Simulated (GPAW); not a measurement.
## Sb: plasmons and their dispersion

What would EELS show for Sb at finite q?

Method: DFT, PBE, plane-wave PAW (GPAW data sets), scalar-relativistic, RPA, finite momentum transfer, in GPAW 26.7.0.

## Step 1: The structure

Symmetry: R-3m, No. 166, trigonal system. The conventional cell has a = 4.308 Å, b = 4.308 Å, c = 11.274 Å, α = 90.00°, β = 90.00°, γ = 120.00°. Sb has 3 Sb at 2.91 Å nearest.

As a file:

```xyz
2
Lattice="2.1542 1.2437 3.7580 -2.1542 1.2437 3.7580 0.0000 -2.4875 3.7580" Properties=species:S:1:pos:R:3 pbc="T T T"
Sb    0.0000    0.0000    8.6416
Sb    0.0000    0.0000    2.6324
```

## Step 2: Bands for the response

The response needs many more empty bands than the density does.

This step: DFT, PBE, plane-wave PAW (GPAW data sets), scalar-relativistic, bands at fixed density (GPAW 26.7.0).

Contents of nscf.py:

```python
from ase.dft.bandgap import bandgap
from gpaw import GPAW, FermiDirac

calc = GPAW('gs.gpw').fixed_density(kpts={'size': (12, 12, 12), 'gamma': True}, nbands=66, convergence={'bands': 60},
                                    occupations=FermiDirac(0.05), txt='nscf.txt')
print('gap (eV)', bandgap(calc, output=None)[0])
print('direct gap (eV)', bandgap(calc, direct=True, output=None)[0])
print('top band over the Fermi level (eV)', min(calc.get_eigenvalues(kpt=k)[59] for k in range(len(calc.get_ibz_k_points()))) - calc.get_fermi_level())
calc.write('full.gpw', mode='all')
```

The run is started by

```console
$ OMP_NUM_THREADS=1 python nscf.py
```

Numbers of over 12 decimals in the logs are rounded to 6 here.

The program printed:

```text
Diagonalizing LCAO Hamiltonian
Converting LCAO to pw mode
convergence criteria:
- Maximum integral of absolute [eigenst]ate change: 4e-08 eV^2 / valence electron
maximum number of iterations: 150

SCF iterations
|iter     |      energy | eigst |  dens |
|iter:   1||             | +3.85 |       |
|iter:   2||             | +2.57 |       |
|iter:   3||             | +1.53 |       |
[...]
|iter:  14||             | -6.66 |       |
|iter:  15||             | -7.12 |       |
|iter:  16||             | -7.45c|       |
SCF steps: 16
  __  _  _
 | _ |_)|_||  |
 |__||  | ||/\| - 26.7.0

Versions:
  Python: 3.12.14
  ASE:    3.29.0
  Numpy:  2.5.5
  Scipy:  1.18.1
  Libxc:  7.0.0

Input parameters:
  mode=PW(ecut=500.0),
  convergence={'bands': 60},
  gpts=array([24, 24, 24]),
  kpts=MonkhorstPack(size=(12, 12, 12), gamma=True),
  maxiter=150,
  nbands=66,
  occupations=Occupations(name='fermi-dirac', width=0.05, fixmagmom=False),
  parallel={},
  xc=XC(name='PBE')

--- standard output ---
gap (eV) 0.0
direct gap (eV) 0.0
top band over the Fermi level (eV) 35.729257
```

The job ended after 10 min (1 thread of Arm Neoverse V1, shared host; peak memory 0.5 GiB).

## Step 3: Loss at finite momentum

At finite momentum transfer the loss function −Im 1/ε shows plasmons and single-particle transitions.

This step: DFT, PBE, plane-wave PAW (GPAW data sets), scalar-relativistic, RPA, finite momentum transfer (GPAW 26.7.0).

Contents of eels.py:

```python
import numpy as np
from gpaw.response.df import DielectricFunction

df = DielectricFunction('full.gpw', frequencies={'type': 'nonlinear', 'domega0': 0.03, 'omega2': 8},
                        ecut=50,
                        eta=0.15,
                        nbands=60,
                        txt='df.txt')
for i, q_c in enumerate([[0.0833333333, 0.0000000000, 0.0000000000], [0.1666666667, 0.0000000000, 0.0000000000], [0.2500000000, 0.0000000000, 0.0000000000], [0.3333333333, 0.0000000000, 0.0000000000], [0.4166666667, 0.0000000000, 0.0000000000]]):
    df.get_eels_spectrum(xc='RPA', q_c=np.array(q_c), filename=f'eels_{i}.csv')
```

The run is started by

```console
$ OMP_NUM_THREADS=1 python eels.py
```

The program printed:

```text
Using integrator: PointIntegrator
NonLinearFrequencyDescriptor(from 0.000 to 71.584 eV, 508 points)
Nonperiodic BCs:  [False False False]
Using integrator: PointIntegrator
NonLinearFrequencyDescriptor(from 0.000 to 71.584 eV, 508 points)
Nonperiodic BCs:  [False False False]
Using integrator: PointIntegrator

Calculating chi0 body with:
    Ground state adapter containing:
    Number of spins: 1
    Number of kpoints: 1728
    Number of irreducible kpoints: 189
    Number of completely occupied states: 14
    Number of partially occupied states: 18

    Linear response parametrization:
    q_c: [0.0833333333, 0.0, 0.0]
    Number of frequency points: 508
    Planewave cutoff: 50.0
    Number of bands: 60
    Number of planewaves: 58
    Broadening (eta): 0.15

Integrating chi0 body.

Symmetries of q_c:
    Direct symmetries (Uq -> q): 2
    Indirect symmetries (TUq -> q): 0
In total 2 allowed symmetries.

936 groups of equivalent kpoints. 45.833333% reduction.

Integral kind: spectral function
```

The job ended after 16 min (1 thread; peak memory 0.3 GiB).

This step gave:

```
centre of weight of the strongest loss peak in the window : 15.62 eV
```

The momentum lies along (0.82, 0.47, 0.31); shown as far as the bands summed reach, 36 eV; sum at mesh points, not converged in k. Loss function −Im 1/ε(q,E) against energy loss; read off at these points:

| energy loss (eV) | q = 0.15 Å⁻¹ | q = 0.30 Å⁻¹ | q = 0.44 Å⁻¹ | q = 0.59 Å⁻¹ | q = 0.74 Å⁻¹ |
| --- | --- | --- | --- | --- | --- |
| 0.0 | 0 | 0 | 0 | 0 | 0 |
| 1.0 | 0.00983 | 0.00595 | 0.00610 | 0.00412 | 0.00353 |
| 2.0 | 0.0180 | 0.0140 | 0.0142 | 0.0136 | 0.0149 |
| 3.0 | 0.0294 | 0.0254 | 0.0265 | 0.0309 | 0.0327 |
| 4.0 | 0.0744 | 0.0431 | 0.0392 | 0.0538 | 0.0594 |
| 5.0 | 0.137 | 0.0986 | 0.0657 | 0.0701 | 0.0883 |
| 6.0 | 0.142 | 0.174 | 0.130 | 0.104 | 0.127 |
| 7.0 | 0.218 | 0.232 | 0.276 | 0.210 | 0.182 |
| 8.0 | 0.209 | 0.259 | 0.359 | 0.407 | 0.348 |
| 9.0 | 0.275 | 0.292 | 0.353 | 0.431 | 0.457 |
| 10.0 | 0.371 | 0.388 | 0.369 | 0.408 | 0.423 |
| 11.0 | 0.557 | 0.567 | 0.500 | 0.450 | 0.431 |
| 12.0 | 0.908 | 0.810 | 0.716 | 0.590 | 0.452 |
| 13.0 | 1.39 | 1.22 | 1.02 | 0.836 | 0.629 |
| 14.0 | 2.46 | 2.00 | 1.53 | 1.15 | 0.845 |
| 14.8 | 3.12 | 2.57 | 1.91 | 1.37 | 1.07 |
| 15.0 | 3.03 | 2.66 | 2.02 | 1.50 | 1.12 |
| 16.0 | 2.98 | 3.08 | 2.87 | 2.14 | 1.51 |
| 16.2 | 3.01 | 3.15 | 2.93 | 2.31 | 1.63 |
| 16.6 | 3.05 | 3.04 | 3.10 | 2.59 | 1.85 |
| 17.0 | 2.80 | 3.05 | 3.15 | 2.79 | 2.08 |
| 17.5 | 2.05 | 2.31 | 2.66 | 3.01 | 2.35 |
| 18.0 | 1.67 | 1.75 | 2.13 | 2.50 | 2.52 |
| 19.0 | 0.932 | 1.08 | 1.33 | 1.69 | 2.27 |
| 20.0 | 0.539 | 0.624 | 0.802 | 1.07 | 1.51 |
| 21.0 | 0.365 | 0.413 | 0.492 | 0.661 | 0.957 |
| 22.0 | 0.247 | 0.280 | 0.337 | 0.438 | 0.629 |
| 23.0 | 0.188 | 0.197 | 0.234 | 0.291 | 0.376 |
| 24.0 | 0.140 | 0.149 | 0.173 | 0.202 | 0.264 |
| 25.0 | 0.104 | 0.109 | 0.126 | 0.147 | 0.189 |
| 26.0 | 0.0822 | 0.0877 | 0.0943 | 0.104 | 0.126 |
| 27.0 | 0.0663 | 0.0680 | 0.0692 | 0.0773 | 0.0941 |
| 28.0 | 0.0521 | 0.0526 | 0.0555 | 0.0611 | 0.0706 |
| 29.0 | 0.0451 | 0.0467 | 0.0501 | 0.0564 | 0.0658 |
| 30.0 | 0.180 | 0.181 | 0.182 | 0.186 | 0.195 |
| 31.0 | 0.197 | 0.197 | 0.200 | 0.206 | 0.216 |
| 32.0 | 0.216 | 0.215 | 0.219 | 0.224 | 0.231 |
| 33.0 | 0.216 | 0.219 | 0.223 | 0.227 | 0.228 |
| 34.0 | 0.216 | 0.219 | 0.225 | 0.227 | 0.228 |
| 35.0 | 0.200 | 0.208 | 0.214 | 0.213 | 0.210 |

The loss function −Im 1/ε(q,E) (q = 0.15 Å⁻¹) has its highest peak at 14.8 eV.

## Step 4: Summary of results

- centre of weight of the strongest loss peak in the window (loss at finite momentum, q = 0.15 per Å): 15.6 eV

What this shows: At q = 0.15 Å⁻¹ the loss function has distinct maxima near 14.8 eV and 16.7 eV. Loss at finite momentum: the centre of weight of the main loss peak, taken over the points above half height, moves from 15.6 eV at q = 0.15 Å⁻¹ to 18.0 eV at 0.74 Å⁻¹. Heights and fine structure depend on the k-mesh and the broadening typed. Spin-orbit coupling is left out although heavy atoms are present. The window ends at 36 eV, and stronger loss can lie above it. 

[Machine, clock and banner lines and Python warnings are left out of the logs.]

[Logs are printed without paths, hosts, clocks, repeated set-up lines and the standing remarks that a program may print on its own settings, such as how far it seeks lower states.]

[Hosts, paths, dates, database ids (printed as entryN), source tags and the programs' standing remarks are cut or masked in the printed files.]
